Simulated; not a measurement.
Below: the Im polarisability per area against photon energy of TiO2 (model structure).

Computed with an electronic-structure code: DFT, PBEsol, plane-wave PAW, default files, scalar-relativistic, independent-particle optical response without local fields. Run with response mesh 18×18×1, line width 0.1 eV, cutoff 420 eV, fixed occupations, geometry relaxed. Values taken over the cell's volume include its vacuum. Excitons and phonon-assisted transitions are missing, and so are local fields; PBEsol gaps are as a rule too small, which pulls the onset down and the polarisability up.

The Im polarisability per area, E ∥ x or y has structure finer than the step of the table below, so its rows give means over 0.5 eV, whole bins alone (the curve runs from 0 to 20 eV). Peaks (eV: height): 3.65: 3.32, 4.40: 5.36, 5.50: 2.99, 6.10: 5.16, 7.20: 4.82, 8.05: 3.79, 9.80: 1.49.

The Im polarisability per area, E ∥ x or y by photon energy; means over each step:

```tsv
photon energy (eV)	Im polarisability per area, E ∥ x or y (Å)
2.0	0
2.5	0.00653
3.0	1.55
3.5	2.92
4.0	2.41
4.5	4.03
5.0	2.37
5.5	2.15
6.0	3.10
6.5	3.62
7.0	4.30
7.5	2.82
8.0	2.59
8.5	0.850
9.0	0.873
9.5	0.642
10.0	0.812
10.5	0.213
11.0	0.147
11.5	0.154
12.0	0.166
12.5	0.179
13.0	0.211
13.5	0.257
14.0	0.303
14.5	0.362
15.0	0.438
15.5	0.430
16.0	0.441
16.5	0.479
17.0	0.442
17.5	0.503
18.0	0.522
18.5	0.463
19.0	0.562
19.5	0.482
```

Q: Describe the result.

Light drives vertical transitions, so the absorption sets in only above the least direct gap, 2.87 eV, apart from the broadening. The most distinct maxima of the Im polarisability per area, E ∥ x or y lie at 3.65, 4.40, 6.10, 7.20 and 8.05 eV, the highest at 4.4 eV. It passes 3 % of its top at 2.8 eV.

Measured cost: 14 s on 4 threads of Intel Xeon 6975P-C (Granite Rapids), shared host (SCF and optical response, PBEsol, TiO2, 3 atoms, k-mesh 10×10×1, cutoff 420 eV, dense mesh 18×18×1).

[Logs are printed without paths, hosts, clocks, repeated set-up lines and the standing remarks that a program may print on its own settings, such as how far it seeks lower states.]

[Hosts, paths, dates, database ids (printed as entryN), source tags and the programs' standing remarks are cut or masked in the printed files.]
